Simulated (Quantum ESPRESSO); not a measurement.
# CrSe2: energy against a fixed spin moment

Wanted: E(M) for CrSe2 from a parallel start.

Calculated with Quantum ESPRESSO 7.5; PBEsol; plane waves with GBRV 1.5 PBEsol potentials, no spin-orbit coupling.

### 1. The structure

The structure is trigonal, space group P-3m1 (No. 164). Conventional cell: a = 3.528 Å, b = 3.528 Å, c = 5.773 Å, α = 90.00°, β = 90.00°, γ = 120.00°. Nearest to Cr lie 6 Se at 2.49 Å. Se has 3 Cr at 2.49 Å nearest. Farther neighbours and most contacts between anions are not listed.

As a file:

```cif
data_structure
_symmetry_space_group_name_H-M 'P 1'
_symmetry_Int_Tables_number 1
_cell_length_a 3.5281
_cell_length_b 3.5281
_cell_length_c 5.7730
_cell_angle_alpha 90.000
_cell_angle_beta 90.000
_cell_angle_gamma 120.000
_cell_volume 62.23
loop_
_atom_site_label
_atom_site_type_symbol
_atom_site_fract_x
_atom_site_fract_y
_atom_site_fract_z
_atom_site_occupancy
Cr1 Cr 0.00000 0.00000 0.00000 1
Se2 Se 0.66667 0.33333 0.75285 1
Se3 Se 0.33333 0.66667 0.24715 1
```

The cell comes from Materials Project 2023-11-01, a database of computed structures, and need not be the stable phase.

### 2. No moment imposed

File pw.in:

```
&CONTROL
  calculation = 'scf'
  prefix = 'pwscf'
  outdir = './tmp'
  pseudo_dir = './pseudo'
  disk_io = 'nowf'
/
&SYSTEM
  ibrav = 0
  nat = 3
  ntyp = 2
  ecutwfc = 40
  ecutrho = 280
  nbnd = 22
  occupations = 'smearing'
  smearing = 'fd'
  degauss = 0.00367493
  nspin = 2
  starting_magnetization(1) = 0.2143
  starting_magnetization(2) = 0
/
&ELECTRONS
  conv_thr = 6d-09
  electron_maxstep = 150
  mixing_beta = 0.3
/
ATOMIC_SPECIES
Cr     51.9961 cr_pbesol_v1.5.uspp.F.UPF
Se     78.9710 se_pbesol_v1.uspp.F.UPF
CELL_PARAMETERS angstrom
   3.5280658036    0.0000000000    0.0000000000
  -1.7640329018    3.0553946121    0.0000000000
   0.0000000000    0.0000000000    5.7730268628
ATOMIC_POSITIONS crystal
Cr      0.0000000000    0.0000000000    0.0000000000
Se      0.6666666700    0.3333333300    0.7528510100
Se      0.3333333300    0.6666666700    0.2471489900
K_POINTS automatic
8 8 4 0 0 0
```

The run is started by

```console
OMP_NUM_THREADS=1 mpirun -n 2 pw.x -nk 2 -in pw.in > pw.out
```

Log:

```text
Program PWSCF v.7.5 starts

     Message from routine setup:
     using ibrav=0 with symmetry is DISCOURAGED, use correct ibrav instead

     K-points division:     npool     =       2
     Subspace diagonalization in iterative solution of the eigenvalue problem:

     G-vector sticks info
     --------------------
     sticks:   dense  smooth     PW     G-vecs:    dense   smooth      PW
     Sum         847     499    151                33233    14401    2431

     Using Slab Decomposition

     bravais-lattice index     =            0
     lattice parameter (alat)  =       6.6671  a.u.
     unit-cell volume          =     419.9564 (a.u.)^3
     number of atoms/cell      =            3
     number of atomic types    =            2
     number of electrons       =        26.00
     number of Kohn-Sham states=           22
     kinetic-energy cutoff     =      40.0000  Ry
     charge density cutoff     =     280.0000  Ry
     scf convergence threshold =      6.0E-09
     mixing beta               =       0.3000
     number of iterations used =            8  plain     mixing
     Exchange-correlation= SLA  PW   PSX  PSC
                           (   1   4  10   8   0   0   0)

     celldm(1)=   6.667078  celldm(2)=   0.000000  celldm(3)=   0.000000
     celldm(4)=   0.000000  celldm(5)=   0.000000  celldm(6)=   0.000000

     crystal axes: (cart. coord. in units of alat)
               a(1) = (   1.000000   0.000000   0.000000 )
               a(2) = (  -0.500000   0.866025   0.000000 )
               a(3) = (   0.000000   0.000000   1.636315 )

     reciprocal axes: (cart. coord. in units 2 pi/alat)
               b(1) = (  1.000000  0.577350 -0.000000 )
               b(2) = (  0.000000  1.154701  0.000000 )
               b(3) = (  0.000000 -0.000000  0.611129 )

     PseudoPot. # 1 for Cr read from file:
     cr_pbesol_v1.5.uspp.F.UPF
     Pseudo is Ultrasoft + core correction, Zval = 14.0
     Generated by new atomic code, or converted to UPF format
     Using radial grid of  857 points,  6 beta functions with:
                l(1) =   0
                l(2) =   0
                l(3) =   1
                l(4) =   1
                l(5) =   2
                l(6) =   2
     Q(r) pseudized with  8 coefficients,  rinner =    0.950   0.950   0.950
                                                       0.950   0.950

     PseudoPot. # 2 for Se read from file:
     se_pbesol_v1.uspp.F.UPF
     Pseudo is Ultrasoft + core correction, Zval =  6.0
     Generated by new atomic code, or converted to UPF format
     Using radial grid of  877 points,  6 beta functions with:
                l(1) =   0
                l(2) =   0
                l(3) =   1
                l(4) =   1
                l(5) =   2
                l(6) =   2
     Q(r) pseudized with  8 coefficients,  rinner =    1.300   1.300   1.300
                                                       1.300   1.300

     atomic species   valence    mass     pseudopotential
     Cr               14.00    51.99610     Cr( 1.00)
     Se                6.00    78.97100     Se( 1.00)

     Starting magnetic structure
     atomic species   magnetization
     Cr              0.214
     Se              0.000

     12 Sym. Ops., with inversion, found

   Cartesian axes

     site n.     atom                  positions (alat units)
         1        Cr     tau(   1) = (   0.0000000   0.0000000   0.0000000  )
         2        Se     tau(   2) = (   0.5000000   0.2886751   1.2319014  )
         3        Se     tau(   3) = (  -0.0000000   0.5773503   0.4044136  )

     number of k points=    35  Fermi-Dirac smearing, width (Ry)=  0.0037
                       cart. coord. in units 2pi/alat
        k(    1) = (   0.0000000   0.0000000   0.0000000), wk =   0.0039062
        k(    2) = (   0.0000000   0.0000000   0.1527823), wk =   0.0078125
        k(    3) = (   0.0000000   0.0000000  -0.3055646), wk =   0.0039062
        k(    4) = (   0.0000000   0.1443376   0.0000000), wk =   0.0234375
        k(    5) = (   0.0000000   0.1443376   0.1527823), wk =   0.0234375
        [... 30 further k-points ...]

     Dense  grid:    33233 G-vectors     FFT dimensions: (  36,  36,  60)

     Smooth grid:    14401 G-vectors     FFT dimensions: (  27,  27,  45)

     Check: negative core charge=   -0.000002
     Generating pointlists ...
     new r_m :   0.2908 (alat units)  1.9386 (a.u.) for type    1
     new r_m :   0.2908 (alat units)  1.9386 (a.u.) for type    2

     Initial potential from superposition of free atoms

     starting charge      24.9999, renormalised to      26.0000

     negative rho (up, down):  9.869E-04 6.358E-04
     Starting wfcs are   18 randomized atomic wfcs +    4 random wfcs

     Self-consistent Calculation

     iteration #  1     ecut=    40.00 Ry     beta= 0.30
     Davidson diagonalization with overlap
     ethr =  1.00E-02,  avg # of iterations =  5.4

     negative rho (up, down):  8.240E-04 1.020E-03

     total energy              =    -261.85724190 Ry
     estimated scf accuracy    <       0.85974565 Ry

     total magnetization       =     2.00 Bohr mag/cell
     absolute magnetization    =     2.40 Bohr mag/cell

     iteration #  2     ecut=    40.00 Ry     beta= 0.30
     Davidson diagonalization with overlap
     ethr =  3.31E-03,  avg # of iterations =  2.2

     negative rho (up, down):  6.278E-04 1.017E-03

     total energy              =    -261.80406235 Ry
     estimated scf accuracy    <       2.81650466 Ry

     total magnetization       =     2.25 Bohr mag/cell
     absolute magnetization    =     2.57 Bohr mag/cell

     iteration #  3     ecut=    40.00 Ry     beta= 0.30
     Davidson diagonalization with overlap
     ethr =  3.31E-03,  avg # of iterations =  1.0

     negative rho (up, down):  2.938E-04 1.321E-03

     total energy              =    -262.07910615 Ry
     estimated scf accuracy    <       0.09083394 Ry

     total magnetization       =     2.12 Bohr mag/cell
     absolute magnetization    =     2.84 Bohr mag/cell

     [... further iterations left out ...]

     iteration # 10     ecut=    40.00 Ry     beta= 0.30
     Davidson diagonalization with overlap
     ethr =  5.79E-09,  avg # of iterations =  2.2

     negative rho (up, down):  0.000E+00 1.781E-03

     total energy              =    -262.09293820 Ry
     estimated scf accuracy    <       0.00000066 Ry

     total magnetization       =     2.17 Bohr mag/cell
     absolute magnetization    =     3.15 Bohr mag/cell

     iteration # 11     ecut=    40.00 Ry     beta= 0.30
     Davidson diagonalization with overlap
     ethr =  2.55E-09,  avg # of iterations =  2.0

     negative rho (up, down):  0.000E+00 1.781E-03

     total energy              =    -262.09293847 Ry
     estimated scf accuracy    <       0.00000002 Ry

     total magnetization       =     2.17 Bohr mag/cell
     absolute magnetization    =     3.15 Bohr mag/cell

     iteration # 12     ecut=    40.00 Ry     beta= 0.30
     Davidson diagonalization with overlap
     ethr =  8.24E-11,  avg # of iterations =  5.7

     negative rho (up, down):  0.000E+00 1.782E-03

     total energy              =    -262.09293855 Ry
     estimated scf accuracy    <       0.00000001 Ry

     total magnetization       =     2.17 Bohr mag/cell
     absolute magnetization    =     3.15 Bohr mag/cell

     iteration # 13     ecut=    40.00 Ry     beta= 0.30
     Davidson diagonalization with overlap
     ethr =  5.40E-11,  avg # of iterations =  1.5

     negative rho (up, down):  0.000E+00 1.782E-03

     Magnetic moment per site  (integrated on atomic sphere of radius R)
     atom   1 (R=0.291)  charge= 12.0874  magn=  2.4063
     atom   2 (R=0.291)  charge=  3.6649  magn= -0.1764
     atom   3 (R=0.291)  charge=  3.6649  magn= -0.1764

     End of self-consistent calculation

     [... lines left out ...]
     the Fermi energy is     7.7271 ev

!    total energy              =    -262.09293860 Ry
     estimated scf accuracy    <          1.4E-10 Ry
     smearing contrib. (-TS)   =      -0.00119657 Ry
     internal energy E=F+TS    =    -262.09174203 Ry

     The total energy is F=E-TS. E is the sum of the following terms:
     one-electron contribution =    -141.55414090 Ry
     hartree contribution      =      80.02998309 Ry
     xc contribution           =     -81.05935031 Ry
     ewald contribution        =    -119.50823391 Ry

     total magnetization       =     2.17 Bohr mag/cell
     absolute magnetization    =     3.15 Bohr mag/cell

     convergence has been achieved in  13 iterations

=------------------------------------------------------------------------------=
   JOB DONE.
=------------------------------------------------------------------------------=
```

Run time: 37 s. Hardware: 2 MPI ranks of Arm Neoverse V1, shared host; peak memory 0.27 GiB.

Spin moment in the atom's sphere by atom:

```
atom  spin moment in the atom's sphere (μB)
 Cr1                                   2.41
 Se2                                  -0.18
 Se3                                  -0.18
```

Numbers from this step:

| Quantity | Value |
| --- | --- |
| smearing term TS | 0.01628 eV |
| magnetization | 2.173 μB |
| absolute magnetization | 3.153 μB |
| final state | ferromagnetic |

### 3. Moment fixed at 0 μB

The two spin channels are filled to separate Fermi energies, so that the total moment meets the target. Half of the up one less the down one is the slope dE/dM.

pw.in: that of step 2 with these lines changed.

```diff
@@ -18,4 +18,5 @@
   nspin = 2
-  starting_magnetization(1) = 0.2143
+  starting_magnetization(1) = 0.0107
   starting_magnetization(2) = 0
+  tot_magnetization = 0
 /
```

Log:

```text
     [... lines left out ...]
Program PWSCF v.7.5 starts
     [... lines left out ...]
     number of atoms/cell      =            3
     [... lines left out ...]
     number of electrons       =        26.00 (up:  13.00, down:  13.00)
     number of Kohn-Sham states=           22
     kinetic-energy cutoff     =      40.0000  Ry
     charge density cutoff     =     280.0000  Ry
     scf convergence threshold =      6.0E-09
     [... lines left out ...]
     12 Sym. Ops., with inversion, found
     [... lines left out ...]
     number of k points=    35  Fermi-Dirac smearing, width (Ry)=  0.0037
     [... lines left out ...]
     iteration # 16     ecut=    40.00 Ry     beta= 0.30
     [... lines left out ...]
     Magnetic moment per site  (integrated on atomic sphere of radius R)
     atom   1 (R=0.291)  charge= 12.0756  magn=  0.0001
     atom   2 (R=0.291)  charge=  3.6457  magn= -0.0000
     atom   3 (R=0.291)  charge=  3.6457  magn= -0.0000
     [... lines left out ...]
     the spin up/dw Fermi energies are     8.0062    8.0064 ev
!    total energy              =    -262.04682354 Ry
     estimated scf accuracy    <          1.7E-09 Ry
     smearing contrib. (-TS)   =      -0.00221329 Ry
     [... lines left out ...]
     total magnetization       =     0.00 Bohr mag/cell
     absolute magnetization    =     0.00 Bohr mag/cell
     convergence has been achieved in  16 iterations
```

Run time: 41 s. Hardware: 2 MPI ranks; peak memory 0.27 GiB; 82 s of CPU time.

Numbers from this step:

```yaml
magnetization: 0 μB
absolute_magnetization: 0 μB
half_the_difference_of_the_two_fermi_energies: -0.1 meV
largest_moment: 0 μB
```

### 4. Moment fixed at 0.489 μB

pw.in: that of step 3 with these lines changed.

```diff
@@ -18,5 +18,5 @@
   nspin = 2
-  starting_magnetization(1) = 0.0107
+  starting_magnetization(1) = 0.0349
   starting_magnetization(2) = 0
-  tot_magnetization = 0
+  tot_magnetization = 0.489
 /
```

Log:

```text
     [... lines left out ...]
Program PWSCF v.7.5 starts
     [... lines left out ...]
     number of atoms/cell      =            3
     [... lines left out ...]
     number of electrons       =        26.00 (up:  13.24, down:  12.76)
     number of Kohn-Sham states=           22
     kinetic-energy cutoff     =      40.0000  Ry
     charge density cutoff     =     280.0000  Ry
     scf convergence threshold =      6.0E-09
     [... lines left out ...]
     12 Sym. Ops., with inversion, found
     [... lines left out ...]
     number of k points=    35  Fermi-Dirac smearing, width (Ry)=  0.0037
     [... lines left out ...]
     iteration # 17     ecut=    40.00 Ry     beta= 0.30
     [... lines left out ...]
     Magnetic moment per site  (integrated on atomic sphere of radius R)
     atom   1 (R=0.291)  charge= 12.0760  magn=  0.7036
     atom   2 (R=0.291)  charge=  3.6482  magn= -0.0906
     atom   3 (R=0.291)  charge=  3.6482  magn= -0.0906
     [... lines left out ...]
     the spin up/dw Fermi energies are     7.8078    8.1899 ev
!    total energy              =    -262.05048620 Ry
     estimated scf accuracy    <          3.1E-09 Ry
     smearing contrib. (-TS)   =      -0.00214511 Ry
     [... lines left out ...]
     total magnetization       =     0.49 Bohr mag/cell
     absolute magnetization    =     1.03 Bohr mag/cell
     convergence has been achieved in  17 iterations
```

The job ended after 45 s (2 MPI ranks; peak memory 0.25 GiB; 91 s of CPU time).

Spin moment in the atom's sphere by atom:

```
atom  spin moment in the atom's sphere (μB)
 Cr1                                  0.704
 Se2                                 -0.091
 Se3                                 -0.091
```

This step gave:

| Quantity | Value |
| --- | --- |
| magnetization | 0.489 μB |
| absolute magnetization | 1.027 μB |
| half the difference of the two Fermi energies | -191 meV |

### 5. Moment fixed at 0.978 μB

pw.in: that of step 4 with these lines changed.

```diff
@@ -18,5 +18,5 @@
   nspin = 2
-  starting_magnetization(1) = 0.0349
+  starting_magnetization(1) = 0.0699
   starting_magnetization(2) = 0
-  tot_magnetization = 0.489
+  tot_magnetization = 0.978
 /
```

Log:

```text
     [... lines left out ...]
Program PWSCF v.7.5 starts
     [... lines left out ...]
     number of atoms/cell      =            3
     [... lines left out ...]
     number of electrons       =        26.00 (up:  13.49, down:  12.51)
     number of Kohn-Sham states=           22
     kinetic-energy cutoff     =      40.0000  Ry
     charge density cutoff     =     280.0000  Ry
     scf convergence threshold =      6.0E-09
     [... lines left out ...]
     12 Sym. Ops., with inversion, found
     [... lines left out ...]
     number of k points=    35  Fermi-Dirac smearing, width (Ry)=  0.0037
     [... lines left out ...]
     iteration # 15     ecut=    40.00 Ry     beta= 0.30
     [... lines left out ...]
     Magnetic moment per site  (integrated on atomic sphere of radius R)
     atom   1 (R=0.291)  charge= 12.0776  magn=  1.3374
     atom   2 (R=0.291)  charge=  3.6531  magn= -0.1610
     atom   3 (R=0.291)  charge=  3.6531  magn= -0.1610
     [... lines left out ...]
     the spin up/dw Fermi energies are     7.6876    8.3589 ev
!    total energy              =    -262.05997372 Ry
     estimated scf accuracy    <          1.5E-09 Ry
     smearing contrib. (-TS)   =      -0.00248684 Ry
     [... lines left out ...]
     total magnetization       =     0.98 Bohr mag/cell
     absolute magnetization    =     1.92 Bohr mag/cell
     convergence has been achieved in  15 iterations
```

It took 40 s on 2 MPI ranks; peak memory 0.27 GiB.

Read from the output:

```yaml
magnetization: 0.978 μB
absolute_magnetization: 1.919 μB
half_the_difference_of_the_two_fermi_energies: -335.7 meV
largest_moment: 1.337 μB
```

### 6. A faulty input

As a test, an input with a fault in it is run.

pw.in: that of step 5 with these lines changed.

```diff
@@ -18,5 +18,5 @@
   nspin = 2
-  starting_magnetization(1) = 0.0699
+  tot_magnetization = 400
+  starting_magnetization(1) = 0.2143
   starting_magnetization(2) = 0
-  tot_magnetization = 0.978
 /
@@ -24,3 +24,3 @@
   conv_thr = 6d-09
-  electron_maxstep = 150
+  electron_maxstep = 60
   mixing_beta = 0.3
```

Log:

```text
     [... lines left out ...]
Program PWSCF v.7.5 starts
     Error in routine setup (1):
     too few spin up bands
 %%%%%%%%%%%%%%%%%%%%%%%%%%%%%%%%%%%%%%%%%%%%%%%%%%%%%%%%%%%%%%%%%%%%%%%%%%%%%%
     stopping ...
```

Run time: 0.63 s. Hardware: 2 MPI ranks; peak memory 0.05 GiB.

The program refused the input before any cycle.

The program's message: “setup (1): too few spin up bands”

The fault put into the input: tot_magnetization larger than the electron count.

### 7. All moments

The runs not shown differ in the target, the start and the number of states alone. The point at 2.17 μB is the free run, entered with slope zero.

Table of energy over the lowest by total spin moment:

```
total spin moment (μB a cell)  energy over the lowest (meV a cell)
                         0.00                                  627
                         0.49                                  578
                         0.98                                  449
                         1.47                                  257
                         1.96                                 47.6
                         2.17                                    0
                         2.44                                 28.0
                         2.93                                  200
```

The dE/dM by total spin moment:

```
total spin moment (μB a cell)  dE/dM (meV/μB)
                         0.00         -0.0712
                         0.49            -191
                         0.98            -336
                         1.47            -435
                         1.96            -381
                         2.17               0
                         2.44             186
                         2.93             498
```

Largest site moment against total spin moment:

```
total spin moment (μB a cell)  largest site moment (μB)
                         0.00                    1.0e-4
                         0.49                     0.704
                         0.98                      1.34
                         1.47                      1.87
                         1.96                      2.32
                         2.17                      2.41
                         2.44                      2.49
                         2.93                      2.61
```

### 8. Summary of results

| Property | Result |
| --- | --- |
| moment of the free run | 2.17 μB a cell |
| energy at zero total moment | 627 meV a cell over the lowest |
| ΔE/ΔM² from the lowest point to 2.44 and to 1.96 μB | 381 and 1004 meV/μB² |

In words: At zero total moment the site moments vanish, so the 627 meV a cell is the energy of forming them. The points show one minimum alone. The cell holds one seeded atom, so opposed orders, which may lie lower, cannot form in it.

[Logs and program files are shortened in this print: banners, set-up blocks, solver, clock and traceback lines can be left out without a mark of their own.]

[Logs are printed without paths, hosts, clocks, repeated set-up lines and the standing remarks that a program may print on its own settings, such as how far it seeks lower states.]

[Hosts, paths, dates, database ids (printed as entryN), source tags and the programs' standing remarks are cut or masked in the printed files.]

[Where a cell is said to come from a database of computed structures, the database is the Materials Project.]
